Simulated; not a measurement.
# SiC (F-43m): V_Si-N_C, q = −1

Aim: the structure, spin and electronic states of V_Si-N_C in SiC (F-43m) with charge −1. The model is a cell of 54 host atoms with 1 site emptied and N put on another atom's site.

Program: an electronic-structure code. Level of theory: plane-wave PAW DFT, r2SCAN; relaxation and single points of a defect supercell at fixed charge in a uniform background. Results are calculated unless marked as measured.

### 1. Set-up

The cell holds 53 atoms: 26 Si, 26 C and 1 N. Its edges and angles: a = 9.242 Å, b = 9.242 Å, c = 9.242 Å, α = 60.0°, β = 60.0°, γ = 60.0°. It derives from SiC (space group F-43m). Nearest the centre at fractional (0.375, 0.542, 0.708): N30 at 0.94 Å, Si29 at 2.37 Å, Si25 at 2.37 Å, Si46 at 2.37 Å, C34 at 2.37 Å, C18 at 2.37 Å, C35 at 2.37 Å, C28 at 3.22 Å. The cell carries charge −1.

Coordinates:

```xyz
53
Lattice="0.0000 6.5349 6.5349 6.5349 0.0000 6.5349 6.5349 6.5349 0.0000" Properties=species:S:1:pos:R:3 pbc="T T T"
Si    0.0000    0.0000    0.0000
C     1.0891    1.0891    1.0891
Si    2.1783    2.1783    0.0000
C     3.2674    3.2674    1.0891
Si    4.3566    4.3566    0.0000
C     5.4457    5.4457    1.0891
Si    2.1783    0.0000    2.1783
C     3.2674    1.0891    3.2674
Si    4.3566    2.1783    2.1783
C     5.4457    3.2674    3.2674
Si    6.5349    4.3566    2.1783
C     7.6240    5.4457    3.2674
Si    4.3566    0.0000    4.3566
C     5.4457    1.0891    5.4457
Si    6.5349    2.1783    4.3566
C     7.6240    3.2674    5.4457
Si    8.7132    4.3566    4.3566
C     9.8023    5.4457    5.4457
Si    0.0000    2.1783    2.1783
C     1.0891    3.2674    3.2674
Si    2.1783    4.3566    2.1783
C     3.2674    5.4457    3.2674
Si    4.3566    6.5349    2.1783
C     5.4457    7.6240    3.2674
Si    2.1783    2.1783    4.3566
C     3.2674    3.2674    5.4457
Si    4.3566    4.3566    4.3566
C     5.4457    5.4457    5.4457
Si    6.5349    6.5349    4.3566
N     7.6240    7.6240    5.4457
Si    4.3566    2.1783    6.5349
C     5.4457    3.2674    7.6240
Si    6.5349    4.3566    6.5349
C     7.6240    5.4457    7.6240
C     9.8023    7.6240    7.6240
Si    0.0000    4.3566    4.3566
C     1.0891    5.4457    5.4457
Si    2.1783    6.5349    4.3566
C     3.2674    7.6240    5.4457
Si    4.3566    8.7132    4.3566
C     5.4457    9.8023    5.4457
Si    2.1783    4.3566    6.5349
C     3.2674    5.4457    7.6240
Si    4.3566    6.5349    6.5349
C     5.4457    7.6240    7.6240
Si    6.5349    8.7132    6.5349
C     7.6240    9.8023    7.6240
Si    4.3566    4.3566    8.7132
C     5.4457    5.4457    9.8023
Si    6.5349    6.5349    8.7132
C     7.6240    7.6240    9.8023
Si    8.7132    8.7132    8.7132
C     9.8023    9.8023    9.8023
```

The host's dielectric constants go in as inputs: 7.06 for the electrons alone, 10.43 with the ions, computed on the host (DFPT, PBEsol, on the r2SCAN cell), and a cell off the functional's own equilibrium shifts the ionic part.

The cell's shortest repeat is 9.2 Å.

The run is spin-polarised, with the moment locked to 2 μB.

### 2. Relaxation, r2SCAN

Each atom starts 0.05 Å or so off its site in a random direction: a symmetric start keeps its symmetry, and would miss off-centre moves and Jahn–Teller distortions. Forces are taken on a 2×2×2 shifted mesh. The cell holds 1 electron more than the neutral one, with a uniform background that keeps it neutral on the whole. The moment is locked at 2 μB to get this spin state; other moments, where tried, are runs of their own.

qm1_M2.relax/input.yaml

```yaml
crystal:
  lattice:
    - [0.0, 2.17829624, 2.17829624]
    - [2.17829624, 0.0, 2.17829624]
    - [2.17829624, 2.17829624, 0.0]
  atoms:
    - { symbol: Si, position: [0.0, 0.0, 0.0] }
    - { symbol: C, position: [0.25, 0.25, 0.25] }
  supercell: [3, 3, 3]
  defects: [{ vacancy: 34 }, { substitution: { at: 29, symbol: "N" } }]
total_charge: -1
basis:
  ecutwfc: 500
  xc_grid: 2
hamiltonian:
  xc: r2scan
  pseudopotentials: { kind: paw, paw: { folder: soft_1 } }
kpoints:
  mp_grid: { grid: [2, 2, 2], shift: [0.5, 0.5, 0.5] }
magnetization:
  spin_polarized: true
  initial_magnetization: 2
  spin_locking: { lock_magnetization: hard }
scf:
  occupations: { method: fixed }
  max_iter: 60
output:
  forces: true
  charged_corrections:
    epsilon: 7.06
    static_epsilon: 10.43
    defect_position: [0.375, 0.541667, 0.708333]
relax:
  f_tol: 0.02
  max_steps: 80
  random_displacement: { amplitude: 0.05, seed: 2017 }
checkpoint:
  write: "../qm1_M2.relax.run"
  compress: false
  write_wavefunctions: true
  write_every: 100000
```

On the command line:

```bash
$ dft run input.yaml --threads 4 --pin off --max-ram 7536MiB --backend cpu --events-out ev --progress --plain --runs-dir out
```

Numbers of over 12 decimals in the logs are rounded to 6 here.

Log:

```text
[... repeated set-up lines and file paths are left out, and long positions are rounded to six places ...]
Warning: This run holds its total moment fixed (magnetization.spin_locking.lock_magnetization: hard) and mixes its density by anderson or broyden (scf.mixing.algorithm, typed or taken by auto). [...]
Engine: dft, aarch64-unknown-linux-gnu
Pseudopotentials: kind: paw
Pseudopotential: Si, paw, valence charge 4, recommended cutoff 500 eV (meta_gga), soft_1/Si.paw
Pseudopotential: C, paw, valence charge 4, recommended cutoff 500 eV (meta_gga), soft_1/C.paw
Pseudopotential: N, paw, valence charge 5, recommended cutoff 500 eV (meta_gga), soft_1/N.paw
Functional definition: r2SCAN
  parameter k0 = 0.174
  parameter k1 = 0.065
  parameter a1 = 4.9479
  exchange = r2scan_x(k0 = k0, k1 = k1, a1 = a1)
  correlation = r2scan_c
Crystal: 53 atoms, lattice volume = 558.142 Å³
Basis set: ecut = 500 eV, 14163 PW (Γ), exchange–correlation on 144×144×144 points (8 copies of the dense FFT grid, shifted against one another)
Bands: 161, of which v1, the nominal top of the filled ones, is band 107 counted from 1 (106 counted from 0)
Symmetry: 1 space group operations
k-points: 4 of 8 (time reversal used)
Non-local potential: Si, projectors of the file, l = 0: 2, l = 1: 2, l = 2: 1
Non-local potential: C, projectors of the file, l = 0: 2, l = 1: 2, l = 2: 1
Non-local potential: N, projectors of the file, l = 0: 2, l = 1: 2, l = 2: 1
PAW form: soft (Blöchl's): semilocal exchange-correlation on the pseudo side does not see the compensation charge
PAW frozen core: Si, regenerated for the run's functional (the file was generated under x = pbe(κ = 0.804, μ = 0.219515), c = pbe(β = 0.066725))
PAW frozen core: C, regenerated for the run's functional (the file was generated under x = pbe(κ = 0.804, μ = 0.219515), c = pbe(β = 0.066725))
PAW frozen core: N, regenerated for the run's functional (the file was generated under x = pbe(κ = 0.804, μ = 0.219515), c = pbe(β = 0.066725))
PAW one-centre angular grid: Si, 302 points (default); XC on 160 Gauss nodes
PAW one-centre angular grid: C, 302 points (default); XC on 219 of its mesh's 2255 points in the sphere
PAW one-centre angular grid: N, 302 points (default); XC on 160 Gauss nodes
Initial density: superposition of atomic densities (chi_scale 0.1, normalization cell, long waves kept (reshape's long-wave potential 0.26 eV rms))
Starting moments: Σ|m| = 2 μB on 53 of 53 sites
Initial wavefunctions: pseudopotential atomic-orbital guess
Functional: x = r2scan, c = r2scan; τ floored in thin density (d = 2e-4 eV/Å³)
SCF iter   1: F=—  HF=-23577.252682 eV  |F-HF|=—  |Δ(HF+E_count)|=         —  Δρ=7.21e-2 (↑7.11e-2 ↓7.21e-2)  dr2=1.47e2  dr2_τ=3.65e0  dr2_m=5.22e-1  M=2.000 μB ∫|m|=2.023 μB  β_m=1.20  ethr=3.10e-3  ⟨swp⟩=5.0  Hψ=4494  notcnv=0  defer=400
preconditioner: auto → Resta (q_TF=auto, 2.325 Å⁻¹)  ε∞=3.9  [insulator: Δε(μ)=0.156 eV  Ē_g=13.474 eV  n_scr=112 (ndim 8)  ℏωp=23.0 eV  f_vac=0.000  ε∞_Penn≈3.9]
spin=Collinear: Resta preconditioning applied to the charge; magnetization (m = ρ↑ − ρ↓) channel mixes plain (no charge-response kernel on spin).
SCF iter   2: F=—  HF=-23549.748066 eV  |F-HF|=—  |Δ(HF+E_count)|=    2.75e1  Δρ=4.14e-2 (↑4.14e-2 ↓4.13e-2)  dr2=4.56e1  dr2_τ=2.32e-1  dr2_m=1.62e-1  M=2.000 μB ∫|m|=2.254 μB  β_m=1.20  ethr=3.10e-3  ⟨swp⟩=3.0  Hψ=2272  notcnv=0  defer=412  κ⁻¹=1.0e0(r=1)
SCF iter   3: F=—  HF=-23541.821468 eV  |F-HF|=—  |Δ(HF+E_count)|=    7.93e0  Δρ=1.78e-2 (↑1.78e-2 ↓1.75e-2)  dr2=5.47e0  dr2_τ=3.56e-2  dr2_m=2.83e-2  M=2.000 μB ∫|m|=2.408 μB  β_m=1.20  ethr=3.10e-3  ⟨swp⟩=3.0  Hψ=2239  notcnv=0  defer=404  κ⁻¹=9.3e-2(r=2)
SCF iter   4: F=—  HF=-23542.127233 eV  |F-HF|=—  |Δ(HF+E_count)|=   3.06e-1  Δρ=1.07e-2 (↑1.07e-2 ↓1.04e-2)  dr2=1.41e0  dr2_τ=8.46e-3  dr2_m=3.65e-3  M=2.000 μB ∫|m|=2.313 μB  β_m=1.20  ethr=2.56e-3  ⟨swp⟩=2.5  Hψ=1875  notcnv=0  defer=411  κ⁻¹=8.9e-3(r=3)
SCF iter   5: F=—  HF=-23542.341181 eV  |F-HF|=—  |Δ(HF+E_count)|=   2.14e-1  Δρ=4.90e-3 (↑4.72e-3 ↓4.90e-3)  dr2=3.01e-1  dr2_τ=2.71e-3  dr2_m=2.17e-3  M=2.000 μB ∫|m|=2.255 μB  β_m=1.20  ethr=6.61e-4  ⟨swp⟩=2.0  Hψ=1040  notcnv=0  defer=416  κ⁻¹=2.3e-3(r=4)
SCF iter   6: F=—  HF=-23542.398822 eV  |F-HF|=—  |Δ(HF+E_count)|=   5.76e-2  Δρ=9.68e-4 (↑9.68e-4 ↓8.62e-4)  dr2=1.16e-2  dr2_τ=1.16e-4  dr2_m=5.89e-4  M=2.000 μB ∫|m|=2.256 μB  β_m=1.20  ethr=1.40e-4  ⟨swp⟩=2.6  Hψ=1783  notcnv=0  defer=416  κ⁻¹=3.3e-4(r=5)
SCF iter   7: F=—  HF=-23542.402286 eV  |F-HF|=—  |Δ(HF+E_count)|=   3.46e-3  Δρ=5.98e-4 (↑5.91e-4 ↓5.98e-4)  dr2=4.58e-3  dr2_τ=3.61e-5  dr2_m=1.45e-5  M=2.000 μB ∫|m|=2.259 μB  β_m=1.20  ethr=5.43e-6  ⟨swp⟩=2.9  Hψ=1691  notcnv=0  defer=416  κ⁻¹=1.9e-5(r=6)
SCF iter   8: F=—  HF=-23542.403273 eV  |F-HF|=—  |Δ(HF+E_count)|=   9.87e-4  Δρ=2.34e-4 (↑2.34e-4 ↓2.31e-4)  dr2=6.25e-4  dr2_τ=7.26e-6  dr2_m=2.41e-5  M=2.000 μB ∫|m|=2.260 μB  β_m=1.20  ethr=2.14e-6  ⟨swp⟩=2.0  Hψ=2065  notcnv=0  defer=416  κ⁻¹=3.1e-6(r=7)
SCF iter   9: F=—  HF=-23542.403606 eV  |F-HF|=—  |Δ(HF+E_count)|=   3.33e-4  Δρ=8.74e-5 (↑8.74e-5 ↓8.73e-5)  dr2=1.32e-4  dr2_τ=9.58e-7  dr2_m=1.38e-6  M=2.000 μB ∫|m|=2.257 μB  β_m=1.20  ethr=2.92e-7  ⟨swp⟩=2.0  Hψ=1769  notcnv=0  defer=416  κ⁻¹=1.4e-6(r=8)
SCF iter  10: F=—  HF=-23542.403655 eV  |F-HF|=—  |Δ(HF+E_count)|=   4.92e-5  Δρ=3.29e-5 (↑3.08e-5 ↓3.29e-5)  dr2=1.49e-5  dr2_τ=2.07e-7  dr2_m=9.52e-7  M=2.000 μB ∫|m|=2.257 μB  β_m=1.20  ethr=6.15e-8  ⟨swp⟩=2.0  Hψ=1678  notcnv=0  defer=416  κ⁻¹=7.1e-7(r=8)
SCF iter  11: F=-23542.403659 eV  HF=-23542.403661 eV  |F-HF|=1.69e-6  |Δ(HF+E_count)|=   5.76e-6  Δρ=2.03e-5 (↑1.85e-5 ↓2.03e-5)  dr2=6.98e-6  dr2_τ=3.33e-8  dr2_m=1.06e-7  M=2.000 μB ∫|m|=2.257 μB  ethr=4.67e-9  ⟨swp⟩=4.0  Hψ=3445  notcnv=0
SCF 1 converged in 11 iterations: F = -23542.403659 eV  dr2 = 6.98e-6
  greatest PAW one-centre occupation: 0.800 electrons in one spin orbital (limit 2), on the N atom at site 29 (counted from 0), in its partial waves of l = 0
relax step   1: F+E_penalty+E_count = -23542.40365881 eV  Δ(F+E_penalty+E_count) = +0.000e0 eV  max|allowed force component| = 2.602e0 eV/Å  Δτ_max = 0.0000 Å  (11 SCF iters, dr2 threshold 1.00e-5 eV, accepted)
[... the SCF cycles and remarks between the steps are left out from here to the last step ...]
relax step   2: F+E_penalty+E_count = -23544.78261881 eV  Δ(F+E_penalty+E_count) = -2.379e0 eV  max|allowed force component| = 1.677e0 eV/Å  Δτ_max = 0.1582 Å  (8 SCF iters, dr2 threshold 1.00e-4 eV, accepted)
[...]
SCF iter   3: F=—  HF=-23545.546826 eV  |F-HF|=—  |Δ(HF+E_count)|=   1.22e-4  Δρ=6.87e-5 (↑6.87e-5 ↓6.75e-5)  dr2=1.29e-4  dr2_τ=1.38e-7  dr2_m=5.00e-7  M=2.000 μB ∫|m|=2.235 μB  β_m=1.20  ethr=2.40e-7  ⟨swp⟩=2.0  Hψ=1577  notcnv=0  defer=376  κ⁻¹=1.7e-1(r=2)
SCF iter   4: F=—  HF=-23545.546804 eV  |F-HF|=—  |Δ(HF+E_count)|=   2.18e-5  Δρ=2.29e-5 (↑2.29e-5 ↓1.79e-5)  dr2=7.41e-6  dr2_τ=4.65e-8  dr2_m=2.66e-7  M=2.000 μB ∫|m|=2.235 μB  β_m=1.20  ethr=6.03e-8  ⟨swp⟩=2.0  Hψ=1579  notcnv=0  defer=376  κ⁻¹=9.5e-3(r=3)
SCF iter   5: F=—  HF=-23545.546570 eV  |F-HF|=—  |Δ(HF+E_count)|=   2.34e-4  Δρ=1.13e-5 (↑1.12e-5 ↓1.13e-5)  dr2=2.19e-6  dr2_τ=8.34e-9  dr2_m=2.48e-8  M=2.000 μB ∫|m|=2.235 μB  β_m=1.20  ethr=3.46e-9  ⟨swp⟩=2.0  Hψ=1701  notcnv=0  defer=376  κ⁻¹=2.0e-3(r=4)
SCF iter   6: F=—  HF=-23545.546570 eV  |F-HF|=—  |Δ(HF+E_count)|=   2.35e-7  Δρ=6.76e-6 (↑5.01e-6 ↓6.76e-6)  dr2=5.92e-7  dr2_τ=2.75e-9  dr2_m=1.37e-8  M=2.000 μB ∫|m|=2.235 μB  β_m=1.20  ethr=1.02e-9  ⟨swp⟩=2.4  Hψ=1639  notcnv=0  defer=376  κ⁻¹=4.4e-4(r=5)
SCF iter   7: F=—  HF=-23545.546570 eV  |F-HF|=—  |Δ(HF+E_count)|=   2.05e-7  Δρ=2.17e-6 (↑1.81e-6 ↓2.17e-6)  dr2=7.46e-8  dr2_τ=6.39e-10  dr2_m=2.94e-9  M=2.000 μB ∫|m|=2.235 μB  β_m=1.20  ethr=4.67e-11  ⟨swp⟩=3.0  Hψ=4381  notcnv=0  κ⁻¹=7.9e-5(r=6)
SCF iter   8: F=-23545.546570 eV  HF=-23545.546570 eV  |F-HF|=6.90e-9  |Δ(HF+E_count)|=   2.10e-8  Δρ=1.47e-6 (↑1.12e-6 ↓1.47e-6)  dr2=3.99e-8  dr2_τ=1.56e-10  dr2_m=6.77e-10  M=2.000 μB ∫|m|=2.235 μB  ethr=3.49e-11  ⟨swp⟩=4.0  Hψ=2967  notcnv=0
SCF 6 converged in 8 iterations: F = -23545.546570 eV  dr2 = 3.99e-8
relax step   6: F+E_penalty+E_count = -23545.54657047 eV  Δ(F+E_penalty+E_count) = -7.236e-4 eV  max|allowed force component| = 6.211e-3 eV/Å  Δτ_max = 0.0074 Å  (8 SCF iters, accepted)
NSCF: frozen V_eff on 4 k-points
the band table was solved once a step of the walk had ended and its energy, with any forces and stress, was formed, with the checks that follow a solve (7660 applications of the Hamiltonian). They found nothing against the state; [...]
iter 1 solved again at ethr=1.86e-11 eV; its pass at ethr=3.10e-3 eV (dr2=3.97e-8 eV) is discarded
SCF iter   1: F=—  HF=-23545.546570 eV  |F-HF|=—  |Δ(HF+E_count)|=         —  Δρ=1.47e-6 (↑1.12e-6 ↓1.47e-6)  dr2=3.97e-8  dr2_τ=1.56e-10  dr2_m=6.77e-10  M=2.000 μB ∫|m|=2.235 μB  β_m=1.20  ethr=1.86e-11  ⟨swp⟩=1.0  Hψ=3600  notcnv=0
SCF iter   2: F=-23545.546570 eV  HF=-23545.546570 eV  |F-HF|=1.96e-9  |Δ(HF+E_count)|=   4.13e-9  Δρ=9.97e-7 (↑8.63e-7 ↓9.97e-7)  dr2=2.06e-8  dr2_τ=6.99e-11  dr2_m=9.98e-11  M=2.000 μB ∫|m|=2.235 μB  ethr=1.86e-11  ⟨swp⟩=3.2  Hψ=2845  notcnv=0
SCF 7 converged in 2 iterations: F = -23545.546570 eV  dr2 = 2.06e-8
NSCF: frozen V_eff on 4 k-points
the band table was solved once a step of the walk had ended and its energy, with any forces and stress, was formed, with the checks that follow a solve (4868 applications of the Hamiltonian). They found nothing against the state; [...]
SCF converged after 2 iterations
Stability not checked: this state was not tested for a lower state beside it, because the mixer in use, unlike msr1, does not test its closes by its own steps (another_mixer; see scf.mixing.algorithm and scf.lower_state_search)
Magnetization: 2.0000 μB (108.0000 up, 106.0000 down)
Absolute magnetization: 2.2399 μB (∫|ρ↑−ρ↓|, with the PAW one-centre terms)
Spin contamination: 0.0255 ħ² per cell (⟨S²⟩ above its minimum at these occupations)
Per-site moments (μB) at R_I (Å): [(-5.75421800478594e-5, 0.777149), (0.00125431, 0.778854), (-0.000106545, 0.777236), [... 50 left out ...]
Free energy (F): -23545.546570 eV
Harris-Foulkes:  -23545.546570 eV  (|F-HF|=1.96e-9)
Internal energy: -23545.546570 eV  (E = F + TS)
E sigma→0 (E₀):  -23545.546570 eV
Fermi energy:    9.665532 (↑ 9.554604, ↓ 9.665532) eV
--- Per-component energies (eV) ---
  E_band       = 596.847213
  E_kinetic    = 3617.155933
  E_local      = -2873.610637  (includes V_loc(G=0)·N_el)
  E_nonlocal   = 1182.236992
  E_hartree    = 972.227721
  E_xc         = -2703.088844
  E_vxc        = -3155.738536  (∫ρ·V_xc dr)
  E_paw        = -16248.459870  (= ΣΔE_a)
  E_vpaw       = -265.715992  (= ΣTr[D̂ρ^β])
  E_aug_tail   = 0.000365  (compensation charges beyond the density's cutoff)
  E_vtau       = 148.063902  (kinetic-family band-sum trace: ∫τ·v_τ [+ j·A + Jᵃ·Aᵃ] dr)
  E_ewald      = -7489.347284
  E_core_change = -2.660946  (= ΣΔE_core)
  E_smearing   = -0.000000  (= −TS)
  E_closure    = 0.000000  (closes the sum)
  E_deformation_potential = -17.605058  (in the stress; not in F)
  Σ components = -23545.546570   (vs F -23545.546570, Δ=0.00e0)
--- Forces (eV/Å), atoms counted from 1 ---
  atom   1  Si     0.00314189     0.00167354    -0.00050391
  atom   2  C      0.00001851     0.00117835    -0.00006573
  [... 10 atoms left out ...]
  atom  13  Si     0.00575162     0.00531418    -0.00400550
  [... 4 atoms left out ...]
  atom  18  C      0.00063026    -0.00118267    -0.00183874
  [... 6 atoms left out ...]
  atom  25  Si    -0.00166145    -0.00019270    -0.00166532
  [... 3 atoms left out ...]
  atom  29  Si    -0.00076062     0.00400548    -0.00035542
  atom  30  N     -0.00011757    -0.00170557    -0.00060520
  atom  31  Si     0.00368286     0.00149186    -0.00315487
  [... 2 atoms left out ...]
  atom  34  C     -0.00290216    -0.00124046    -0.00075001
  atom  35  C      0.00016476     0.00129051    -0.00013636
  [... 10 atoms left out ...]
  atom  46  Si    -0.00116601    -0.00052741    -0.00114506
  [... 5 atoms left out ...]
  atom  52  Si    -0.00295372     0.00102579     0.00475686
  [... 1 atom left out ...]
  max |Σ_I F_I| component: 2.80e-3 eV/Å
--- Charged-cell corrections in eV (Makov–Payne, q = -1.000 e, ε = 10.430) ---
  F (periodic)     = -23545.546570  (uncorrected; the corrections below are reported, never added to it)
  E_corr1          = +0.242156  (monopole, q²α_M/2εL)
  F Makov-Payne    = -23545.304414  (F + E_corr1; no measured alignment; for a localised charge, not one spread in a band: unchecked)
  no potential alignment in this run, which stands beside a crystal: run the host's input off dft write-host-input, and read the two finished runs by dft place-levels (neither reads a slab, a wire or a sheet, whose cell leaves a vacuum)
--- Band table (eV; the first three rows and the last of 8) ---
  k-point 0 ↑: bands = ["-7.8170", "-6.8118", "-5.8876", "-5.3205", [... 153 left out ...] "17.8802", "17.9487", "17.9538", "18.0699"]
  k-point 1 ↑: bands = ["-7.7733", "-6.6117", "-6.2225", "-5.8797", [... 153 left out ...] "17.6179", "17.6488", "17.7939", "17.8650"]
  [... further k-points left out ...]
--- Relaxed structure (6 steps of the walk, 6 accepted, 0 SCFs on fresh bases) ---
  F+E_penalty+E_count = -23545.54657047 eV   max|allowed force component| = 6.211e-3 eV/Å
  atoms:
    - { symbol: Si, position: [0.000785, -0.000108, -0.001056] }
    - { symbol: C, position: [0.083903, 0.083312, 0.082892] }
    [... 10 atoms left out ...]
    - { symbol: Si, position: [0.003009, 0.667742, -0.003646] }
    [... 4 atoms left out ...]
    - { symbol: C, position: [0.064114, 0.758487, 0.755147] }
    [... 6 atoms left out ...]
    - { symbol: Si, position: [0.337074, 0.333049, -0.006611] }
    [... 3 atoms left out ...]
    - { symbol: Si, position: [0.337104, 0.332704, 0.669576] }
    - { symbol: N, position: [0.426798, 0.387527, 0.759270] }
    - { symbol: Si, position: [0.333614, 0.667884, -0.004658] }
    [... 2 atoms left out ...]
    - { symbol: C, position: [0.422670, 0.758484, 0.396598] }
    - { symbol: C, position: [0.422039, 0.757941, 0.754518] }
    [... 10 atoms left out ...]
    - { symbol: Si, position: [0.660917, 0.333045, 0.669550] }
    [... 5 atoms left out ...]
    - { symbol: Si, position: [0.662859, 0.667879, 0.666097] }
    [... 1 atom left out ...]
```

Elapsed: 4.6 min, on 4 threads of Arm Neoverse V2, shared host; peak memory 3.2 GiB.

Relaxation path:

```csv
step,energy less that of the first step (eV),largest force component (eV/Å)
1,0.0000,2.6024
2,-2.3790,1.6772
3,-3.0121,0.9607
4,-3.1359,0.2806
5,-3.1422,0.0482
6,-3.1429,0.0062
```

The atoms that moved most (Å, from the sites as typed, ahead of the random displacement, the mean shift of all atoms taken out):

```csv
atom,dx,dy,dz,length
N30,-0.127,0.127,-0.127,0.221
C18,0.092,-0.092,-0.073,0.149
C34,-0.073,-0.091,0.092,0.149
C35,0.084,0.065,0.084,0.135
Si29,0.017,0.044,0.017,0.050
Si25,-0.043,-0.018,0.019,0.050
Si46,0.019,-0.018,-0.043,0.050
Si52,0.007,-0.028,-0.020,0.035
```

The largest force component ends at 0.0062 eV/Å, within the tolerance of 0.02 eV/Å. The energy fell by 3.14 eV, counted from the randomly displaced start.

Neighbours of the ideal centre at the end:

| atom | distance (Å) |
| --- | --- |
| N30 | 1.163 |
| Si25 | 2.335 |
| Si29 | 2.340 |
| Si46 | 2.340 |
| C35 | 2.505 |
| C18 | 2.515 |
| C34 | 2.520 |
| Si31 | 3.190 |
| Si52 | 3.194 |
| C8 | 3.194 |
| Si13 | 3.195 |
| Si17 | 3.195 |
| C12 | 3.196 |
| C26 | 3.197 |
| Si33 | 3.199 |
| C28 | 3.200 |

[end of part 1 of 2]

[Logs are printed without paths, hosts, clocks, repeated set-up lines and the standing remarks that a program may print on its own settings, such as how far it seeks lower states.]

[Hosts, paths, dates, database ids (printed as entryN), source tags and the programs' standing remarks are cut or masked in the printed files.]

[A defect's name tells the site on which it was built; relaxed atoms can leave that site.]

[For some hosts the program warned that the k-mesh of the response run may be too coarse for force constants and the static dielectric constant; such warnings are not shown here.]
